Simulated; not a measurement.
**Charge state −1 of V_Mg-F_O in MgO (Fm-3m)**

Wanted: the geometry of V_Mg-F_O at charge −1 in MgO (Fm-3m), and the states that it brings. We take a cell of 54 host atoms with 1 site emptied and F put on another atom's site.

Calculated with an electronic-structure code; plane-wave PAW DFT, r2SCAN; relaxation and single points of a defect supercell at fixed charge in a uniform background.

## 1. Starting point

The cell holds 53 atoms: 26 Mg, 26 O and 1 F. Cell: a = 8.925 Å, b = 8.925 Å, c = 8.925 Å, α = 60.0°, β = 60.0°, γ = 60.0°. It derives from MgO (space group Fm-3m). Nearest the centre at fractional (0.583, 0.583, 0.417): F28 at 1.05 Å, Mg33 at 2.35 Å, Mg45 at 2.35 Å, O32 at 2.35 Å, Mg35 at 2.35 Å, Mg47 at 2.35 Å, O44 at 2.35 Å, O34 at 2.35 Å. The cell carries charge −1.

Structure file:

```xyz
53
Lattice="0.0000 6.3112 6.3112 6.3112 0.0000 6.3112 6.3112 6.3112 0.0000" Properties=species:S:1:pos:R:3 pbc="T T T"
Mg    0.0000    0.0000    0.0000
O     2.1037    2.1037    2.1037
Mg    2.1037    2.1037    0.0000
O     4.2075    4.2075    2.1037
Mg    4.2075    4.2075    0.0000
O     6.3112    6.3112    2.1037
Mg    2.1037    0.0000    2.1037
O     4.2075    2.1037    4.2075
Mg    4.2075    2.1037    2.1037
O     6.3112    4.2075    4.2075
Mg    6.3112    4.2075    2.1037
O     8.4150    6.3112    4.2075
Mg    4.2075    0.0000    4.2075
O     6.3112    2.1037    6.3112
Mg    6.3112    2.1037    4.2075
O     8.4150    4.2075    6.3112
Mg    8.4150    4.2075    4.2075
O    10.5187    6.3112    6.3112
Mg    0.0000    2.1037    2.1037
O     2.1037    4.2075    4.2075
Mg    2.1037    4.2075    2.1037
O     4.2075    6.3112    4.2075
Mg    4.2075    6.3112    2.1037
O     6.3112    8.4150    4.2075
Mg    2.1037    2.1037    4.2075
O     4.2075    4.2075    6.3112
Mg    4.2075    4.2075    4.2075
F     6.3112    6.3112    6.3112
Mg    6.3112    6.3112    4.2075
O     8.4150    8.4150    6.3112
Mg    4.2075    2.1037    6.3112
O     6.3112    4.2075    8.4150
Mg    6.3112    4.2075    6.3112
O     8.4150    6.3112    8.4150
Mg    8.4150    6.3112    6.3112
O    10.5187    8.4150    8.4150
Mg    0.0000    4.2075    4.2075
O     2.1037    6.3112    6.3112
Mg    2.1037    6.3112    4.2075
O     4.2075    8.4150    6.3112
Mg    4.2075    8.4150    4.2075
O     6.3112   10.5187    6.3112
Mg    2.1037    4.2075    6.3112
O     4.2075    6.3112    8.4150
Mg    4.2075    6.3112    6.3112
O     6.3112    8.4150    8.4150
Mg    6.3112    8.4150    6.3112
O     8.4150   10.5187    8.4150
Mg    4.2075    4.2075    8.4150
O     6.3112    6.3112   10.5187
O     8.4150    8.4150   10.5187
Mg    8.4150    8.4150    8.4150
O    10.5187   10.5187   10.5187
```

Screening for the image-charge correction: ε∞ = 3.24, ε0 = 10.37, from a response run on this crystal (DFPT, PBEsol) at that run's own cell.

The cell's shortest repeat is 8.9 Å.

## 2. Relaxation, r2SCAN

Random displacements of about 0.05 Å break the site symmetry at the start, so that the relaxation can reach a distorted minimum if there is one. Forces are taken at one point at (¼, ¼, ¼). The cell holds 1 electron more than the neutral one, with a uniform background that keeps it neutral on the whole.

File qm1.relax/input.yaml:

```yaml
crystal:
  lattice:
    - [0.0, 2.10374764, 2.10374764]
    - [2.10374764, 0.0, 2.10374764]
    - [2.10374764, 2.10374764, 0.0]
  atoms:
    - { symbol: Mg, position: [0.0, 0.0, 0.0] }
    - { symbol: O, position: [0.5, 0.5, 0.5] }
  supercell: [3, 3, 3]
  defects: [{ vacancy: 50 }, { substitution: { at: 27, symbol: F } }]
total_charge: -1
basis:
  ecutwfc: 500
  xc_grid: 2
hamiltonian:
  xc: r2scan
  pseudopotentials: { kind: paw, paw: { folder: soft_1 } }
kpoints:
  mp_grid: { grid: [1, 1, 1], shift: [0.25, 0.25, 0.25] }
scf:
  occupations: { method: fixed }
  max_iter: 100
output:
  forces: true
  charged_corrections:
    epsilon: 3.24
    static_epsilon: 10.37
    defect_position: [0.583333, 0.583333, 0.416667]
relax:
  f_tol: 0.02
  max_steps: 80
  random_displacement: { amplitude: 0.05, seed: 8874 }
checkpoint:
  write: "../qm1.relax.run"
  compress: false
  write_wavefunctions: true
  write_every: 100000
```

Run with:

```
dft run input.yaml --threads 8 --pin off --max-ram 15073MiB --backend cpu --events-out ev --progress --plain --runs-dir out
```

Numbers of over 12 decimals in the logs are rounded to 6 here.

The program printed:

```text
[... repeated set-up lines and file paths are left out, and long positions are rounded to six places ...]
Engine: dft, aarch64-unknown-linux-gnu
Pseudopotentials: kind: paw
Pseudopotential: Mg, paw, valence charge 10, recommended cutoff 500 eV (meta_gga), soft_1/Mg.paw
Pseudopotential: O, paw, valence charge 6, recommended cutoff 500 eV (meta_gga), soft_1/O.paw
Pseudopotential: F, paw, valence charge 7, recommended cutoff 500 eV (meta_gga), soft_1/F.paw
Functional definition: r2SCAN
  parameter k0 = 0.174
  parameter k1 = 0.065
  parameter a1 = 4.9479
  exchange = r2scan_x(k0 = k0, k1 = k1, a1 = a1)
  correlation = r2scan_c
Crystal: 53 atoms, lattice volume = 502.776 Å³
Basis set: ecut = 500 eV, 12675 PW (Γ), exchange–correlation on 144×144×144 points (8 copies of the dense FFT grid, shifted against one another)
Bands: 265, of which v1, the nominal top of the filled ones, is band 212 counted from 1 (211 counted from 0)
Symmetry: 1 space group operations
k-points: 1
Non-local potential: Mg, projectors of the file, l = 0: 3, l = 1: 2, l = 2: 1
Non-local potential: O, projectors of the file, l = 0: 2, l = 1: 2, l = 2: 1
Non-local potential: F, projectors of the file, l = 0: 2, l = 1: 2, l = 2: 1
PAW form: soft (Blöchl's): semilocal exchange-correlation on the pseudo side does not see the compensation charge
PAW frozen core: Mg, regenerated for the run's functional (the file was generated under x = pbe(κ = 0.804, μ = 0.219515), c = pbe(β = 0.066725))
PAW frozen core: O, regenerated for the run's functional (the file was generated under x = pbe(κ = 0.804, μ = 0.219515), c = pbe(β = 0.066725))
PAW frozen core: F, regenerated for the run's functional (the file was generated under x = pbe(κ = 0.804, μ = 0.219515), c = pbe(β = 0.066725))
PAW one-centre angular grid: Mg, 302 points (default); XC on 224 Gauss nodes
PAW one-centre angular grid: O, 302 points (default); XC on 160 Gauss nodes
PAW one-centre angular grid: F, 302 points (default); XC on 160 Gauss nodes
Initial density: superposition of atomic densities (chi_scale 0.1, normalization cell, long waves kept (reshape's long-wave potential 0.45 eV rms))
Initial wavefunctions: pseudopotential atomic-orbital guess
Functional: x = r2scan, c = r2scan; τ floored in thin density (d = 2e-4 eV/Å³)
SCF iter   1: F=—  HF=-65750.364941 eV  |F-HF|=—  |Δ(HF+E_count)|=         —  Δρ=1.04e-1  dr2=4.71e1  dr2_τ=2.55e0  ethr=3.10e-3  ⟨swp⟩=5.0  Hψ=769  notcnv=0  defer=51
preconditioner: auto → Resta (q_TF=auto, 2.652 Å⁻¹)  ε∞=3.0  [insulator: Δε(μ)=1.757 eV  Ē_g=17.037 eV  n_scr=168 (ndim 8)  ℏωp=24.3 eV  f_vac=0.002  ε∞_Penn≈3.0]
SCF iter   2: F=—  HF=-65750.358606 eV  |F-HF|=—  |Δ(HF+E_count)|=   6.34e-3  Δρ=4.89e-2  dr2=8.21e0  dr2_τ=7.14e-1  ethr=3.10e-3  ⟨swp⟩=4.0  Hψ=592  notcnv=0  defer=48
SCF iter   3: F=—  HF=-65751.770241 eV  |F-HF|=—  |Δ(HF+E_count)|=    1.41e0  Δρ=2.19e-2  dr2=2.23e0  dr2_τ=1.25e-1  ethr=1.94e-3  ⟨swp⟩=2.0  Hψ=394  notcnv=0  defer=50
SCF iter   4: F=—  HF=-65752.631266 eV  |F-HF|=—  |Δ(HF+E_count)|=   8.61e-1  Δρ=3.84e-3  dr2=8.67e-2  dr2_τ=4.65e-3  ethr=5.25e-4  ⟨swp⟩=4.0  Hψ=475  notcnv=0  defer=51
SCF iter   5: F=—  HF=-65752.648082 eV  |F-HF|=—  |Δ(HF+E_count)|=   1.68e-2  Δρ=1.26e-3  dr2=6.01e-3  dr2_τ=6.38e-4  ethr=2.04e-5  ⟨swp⟩=4.0  Hψ=474  notcnv=0  defer=51
SCF iter   6: F=—  HF=-65752.651195 eV  |F-HF|=—  |Δ(HF+E_count)|=   3.11e-3  Δρ=9.15e-4  dr2=2.91e-3  dr2_τ=3.61e-4  ethr=1.42e-6  ⟨swp⟩=2.0  Hψ=331  notcnv=0  defer=51
SCF iter   7: F=—  HF=-65752.650626 eV  |F-HF|=—  |Δ(HF+E_count)|=   5.69e-4  Δρ=1.04e-4  dr2=3.67e-5  dr2_τ=4.24e-6  ethr=6.86e-7  ⟨swp⟩=2.0  Hψ=330  notcnv=0  defer=51
SCF iter   8: F=-65752.650649 eV  HF=-65752.650649 eV  |F-HF|=7.84e-7  |Δ(HF+E_count)|=   2.31e-5  Δρ=2.84e-5  dr2=2.68e-6  dr2_τ=3.23e-7  ethr=2.36e-9  ⟨swp⟩=5.0  Hψ=829  notcnv=0
SCF 1 converged in 8 iterations: F = -65752.650649 eV  dr2 = 2.68e-6
  greatest PAW one-centre occupation: 1.000 electrons in one spin orbital (limit 2), on the Mg atom at site 42 (counted from 0), in its partial waves of l = 0
relax step   1: F+E_penalty+E_count = -65752.65064855 eV  Δ(F+E_penalty+E_count) = +0.000e0 eV  max|allowed force component| = 2.038e0 eV/Å  Δτ_max = 0.0000 Å  (8 SCF iters, dr2 threshold 1.00e-5 eV, accepted)
[... the SCF cycles and remarks between the steps are left out from here to the last step ...]
relax step   2: F+E_penalty+E_count = -65754.49596578 eV  Δ(F+E_penalty+E_count) = -1.845e0 eV  max|allowed force component| = 8.205e-1 eV/Å  Δτ_max = 0.1240 Å  (6 SCF iters, dr2 threshold 1.00e-4 eV, accepted)
relax step   3: F+E_penalty+E_count = -65754.72402972 eV  Δ(F+E_penalty+E_count) = -2.281e-1 eV  max|allowed force component| = 1.690e0 eV/Å  Δτ_max = 0.2000 Å  (6 SCF iters, dr2 threshold 4.21e-5 eV, accepted)
relax step   4: F+E_penalty+E_count = -65754.97812851 eV  Δ(F+E_penalty+E_count) = -2.541e-1 eV  max|allowed force component| = 5.146e-2 eV/Å  Δτ_max = 0.1937 Å  (6 SCF iters, dr2 threshold 1.00e-4 eV, accepted)
relax step   5: F+E_penalty+E_count = -65754.97812927 eV  Δ(F+E_penalty+E_count) = -7.623e-7 eV  max|allowed force component| = 5.152e-2 eV/Å  Δτ_max = 0.0000 Å  (4 SCF iters, accepted)
SCF iter   1: F=—  HF=-65754.977834 eV  |F-HF|=—  |Δ(HF+E_count)|=         —  Δρ=6.22e-4  dr2=1.08e-3  dr2_τ=6.33e-3  ethr=2.75e-6  ⟨swp⟩=5.0  Hψ=548  notcnv=0  defer=51
SCF iter   2: F=—  HF=-65754.978426 eV  |F-HF|=—  |Δ(HF+E_count)|=   5.92e-4  Δρ=3.02e-4  dr2=2.63e-4  dr2_τ=2.12e-5  ethr=2.55e-7  ⟨swp⟩=2.0  Hψ=493  notcnv=0  defer=51
SCF iter   3: F=—  HF=-65754.978460 eV  |F-HF|=—  |Δ(HF+E_count)|=   3.43e-5  Δρ=4.99e-5  dr2=8.19e-6  dr2_τ=1.27e-6  ethr=6.19e-8  ⟨swp⟩=2.0  Hψ=430  notcnv=0  defer=46
SCF iter   4: F=—  HF=-65754.979035 eV  |F-HF|=—  |Δ(HF+E_count)|=   5.74e-4  Δρ=1.79e-5  dr2=9.67e-7  dr2_τ=1.42e-7  ethr=1.93e-9  ⟨swp⟩=3.0  Hψ=434  notcnv=0  defer=44
SCF iter   5: F=—  HF=-65754.979035 eV  |F-HF|=—  |Δ(HF+E_count)|=   1.51e-7  Δρ=6.64e-6  dr2=1.25e-7  dr2_τ=1.71e-8  ethr=2.28e-10  ⟨swp⟩=2.0  Hψ=403  notcnv=0  defer=44
SCF iter   6: F=-65754.979035 eV  HF=-65754.979035 eV  |F-HF|=3.01e-9  |Δ(HF+E_count)|=   3.21e-8  Δρ=1.49e-6  dr2=7.81e-9  dr2_τ=5.53e-10  ethr=2.36e-11  ⟨swp⟩=4.0  Hψ=772  notcnv=0
SCF 6 converged in 6 iterations: F = -65754.979035 eV  dr2 = 7.81e-9
relax step   6: F+E_penalty+E_count = -65754.97903484 eV  Δ(F+E_penalty+E_count) = -9.056e-4 eV  max|allowed force component| = 8.895e-3 eV/Å  Δτ_max = 0.0089 Å  (6 SCF iters, accepted)
NSCF: frozen V_eff on 1 k-points
the band table was solved once a step of the walk had ended and its energy, with any forces and stress, was formed, with the checks that follow a solve (1114 applications of the Hamiltonian). They found nothing against the state; [...]
iter 1 solved again at ethr=1.84e-12 eV; its pass at ethr=3.10e-3 eV (dr2=7.82e-9 eV) is discarded
SCF iter   1: F=—  HF=-65754.979035 eV  |F-HF|=—  |Δ(HF+E_count)|=         —  Δρ=1.49e-6  dr2=7.81e-9  dr2_τ=5.53e-10  ethr=1.84e-12  ⟨swp⟩=2.0  Hψ=800  notcnv=0
SCF iter   2: F=-65754.979035 eV  HF=-65754.979035 eV  |F-HF|=1.51e-9  |Δ(HF+E_count)|=   2.33e-9  Δρ=8.54e-7  dr2=2.87e-9  dr2_τ=1.93e-10  ethr=1.84e-12  ⟨swp⟩=3.0  Hψ=482  notcnv=0
SCF 7 converged in 2 iterations: F = -65754.979035 eV  dr2 = 2.87e-9
NSCF: frozen V_eff on 1 k-points
the band table was solved once a step of the walk had ended and its energy, with any forces and stress, was formed, with the checks that follow a solve (791 applications of the Hamiltonian). They found nothing against the state; [...]
SCF converged after 2 iterations
Free energy (F): -65754.979035 eV
Harris-Foulkes:  -65754.979035 eV  (|F-HF|=1.51e-9)
Internal energy: -65754.979035 eV  (E = F + TS)
E sigma→0 (E₀):  -65754.979035 eV
Fermi energy:    7.543656 eV
--- Per-component energies (eV) ---
  E_band       = -8301.772966
  E_kinetic    = 6571.537094
  E_local      = -45703.711652  (includes V_loc(G=0)·N_el)
  E_nonlocal   = 6502.978821
  E_hartree    = 15330.226961
  E_xc         = -2651.036254
  E_vxc        = -3821.107038  (∫ρ·V_xc dr)
  E_paw        = -12407.789269  (= ΣΔE_a)
  E_vpaw       = -2757.213153  (= ΣTr[D̂ρ^β])
  E_aug_tail   = 0.007309  (compensation charges beyond the density's cutoff)
  E_vtau       = 245.280817  (kinetic-family band-sum trace: ∫τ·v_τ [+ j·A + Jᵃ·Aᵃ] dr)
  E_ewald      = -33395.648773
  E_core_change = -1.543271  (= ΣΔE_core)
  E_smearing   = -0.000000  (= −TS)
  E_closure    = 0.000000  (closes the sum)
  E_deformation_potential = -17.838245  (in the stress; not in F)
  Σ components = -65754.979035   (vs F -65754.979035, Δ=0.00e0)
--- Forces (eV/Å), atoms counted from 1 ---
  atom   1  Mg    -0.00017749    -0.00018053     0.00079015
  atom   2  O     -0.00018551    -0.00020352    -0.00073906
  [... 25 atoms left out ...]
  atom  28  F     -0.00070038     0.00115971     0.00419507
  atom  29  Mg    -0.00066765    -0.00035464     0.00144401
  [... 2 atoms left out ...]
  atom  32  O      0.00072466    -0.00372683    -0.00440433
  atom  33  Mg    -0.00038900    -0.00119327    -0.00062755
  atom  34  O      0.00390098    -0.00047632    -0.00551767
  atom  35  Mg     0.00001110    -0.00025964    -0.00061731
  [... 8 atoms left out ...]
  atom  44  O     -0.00268073     0.00097959    -0.00620783
  atom  45  Mg    -0.00098886    -0.00040783    -0.00091137
  atom  46  O     -0.00116116     0.00297880    -0.00946854
  atom  47  Mg     0.00001166     0.00011574     0.00013055
  [... 6 atoms left out ...]
  max |Σ_I F_I| component: 3.00e-2 eV/Å
--- Charged-cell corrections in eV (Makov–Payne, q = -1.000 e, ε = 10.370) ---
  F (periodic)     = -65754.979035  (uncorrected; the corrections below are reported, never added to it)
  E_corr1          = +0.252188  (monopole, q²α_M/2εL)
  F Makov-Payne    = -65754.726847  (F + E_corr1; no measured alignment; for a localised charge, not one spread in a band: unchecked)
  no potential alignment in this run, which stands beside a crystal: run the host's input off dft write-host-input, and read the two finished runs by dft place-levels (neither reads a slab, a wire or a sheet, whose cell leaves a vacuum)
--- Band table (eV) ---
  k-point 0: bands = ["-67.9365", "-67.9355", "-67.9352", "-67.9344", [... 257 left out ...] "20.9065", "20.9398", "21.0204", "21.0819"]
--- Relaxed structure (6 steps of the walk, 6 accepted, 0 SCFs on fresh bases) ---
  F+E_penalty+E_count = -65754.97903484 eV   max|allowed force component| = 8.895e-3 eV/Å
  atoms:
    - { symbol: Mg, position: [-0.001234, -0.000932, 0.000697] }
    - { symbol: O, position: [0.165858, 0.166147, 0.166693] }
    [... 25 atoms left out ...]
    - { symbol: F, position: [0.490992, 0.491330, 0.508401] }
    - { symbol: Mg, position: [0.327406, 0.327702, 0.672007] }
    [... 2 atoms left out ...]
    - { symbol: O, position: [0.488044, 0.841500, 0.158160] }
    - { symbol: Mg, position: [0.330560, 0.675751, 0.323996] }
    - { symbol: O, position: [0.488141, 0.841666, 0.511440] }
    - { symbol: Mg, position: [0.330644, 0.675812, 0.668860] }
    [... 8 atoms left out ...]
    - { symbol: O, position: [0.841233, 0.488338, 0.158140] }
    - { symbol: Mg, position: [0.675458, 0.330869, 0.323984] }
    - { symbol: O, position: [0.841406, 0.488450, 0.511429] }
    - { symbol: Mg, position: [0.675513, 0.330945, 0.668860] }
    [... 6 atoms left out ...]
```

Elapsed: 43 s, on 8 threads of Arm Neoverse V1, shared host; peak memory 1.6 GiB; 5.2 min of CPU time.

Relaxation path:

```csv
step,energy less that of the first step (eV),largest force component (eV/Å)
1,0.0000,2.0377
2,-1.8453,0.8205
3,-2.0734,1.6896
4,-2.3275,0.0515
5,-2.3275,0.0515
6,-2.3284,0.0089
```

The atoms that moved most (Å, from the sites as typed, ahead of the random displacement, the mean shift of all atoms taken out):

```csv
atom,dx,dy,dz,length
O46,0.001,0.126,-0.013,0.127
O34,0.126,0.001,-0.013,0.127
O44,-0.126,-0.001,-0.015,0.127
O32,-0.001,-0.126,-0.015,0.127
O50,0.001,0.001,0.116,0.116
F28,0.000,0.000,-0.103,0.103
Mg15,0.000,-0.069,-0.067,0.097
Mg39,-0.069,0.000,-0.067,0.096
```

The largest force component ends at 0.0089 eV/Å, within the tolerance of 0.02 eV/Å. The energy fell by 2.33 eV, counted from the randomly displaced start.

The atoms nearest to the centre after the run:

```csv
atom,distance (Å)
F28,1.163
Mg47,2.397
Mg35,2.399
Mg45,2.402
Mg33,2.404
O46,2.453
O34,2.455
O44,2.457
O32,2.458
```

(Continued in part 2 of 2.)

[Logs are printed without paths, hosts, clocks, repeated set-up lines and the standing remarks that a program may print on its own settings, such as how far it seeks lower states.]

[Hosts, paths, dates, database ids (printed as entryN), source tags and the programs' standing remarks are cut or masked in the printed files.]

[A defect's name tells the site on which it was built; relaxed atoms can leave that site.]

[For some hosts the program warned that the k-mesh of the response run may be too coarse for force constants and the static dielectric constant; such warnings are not shown here.]
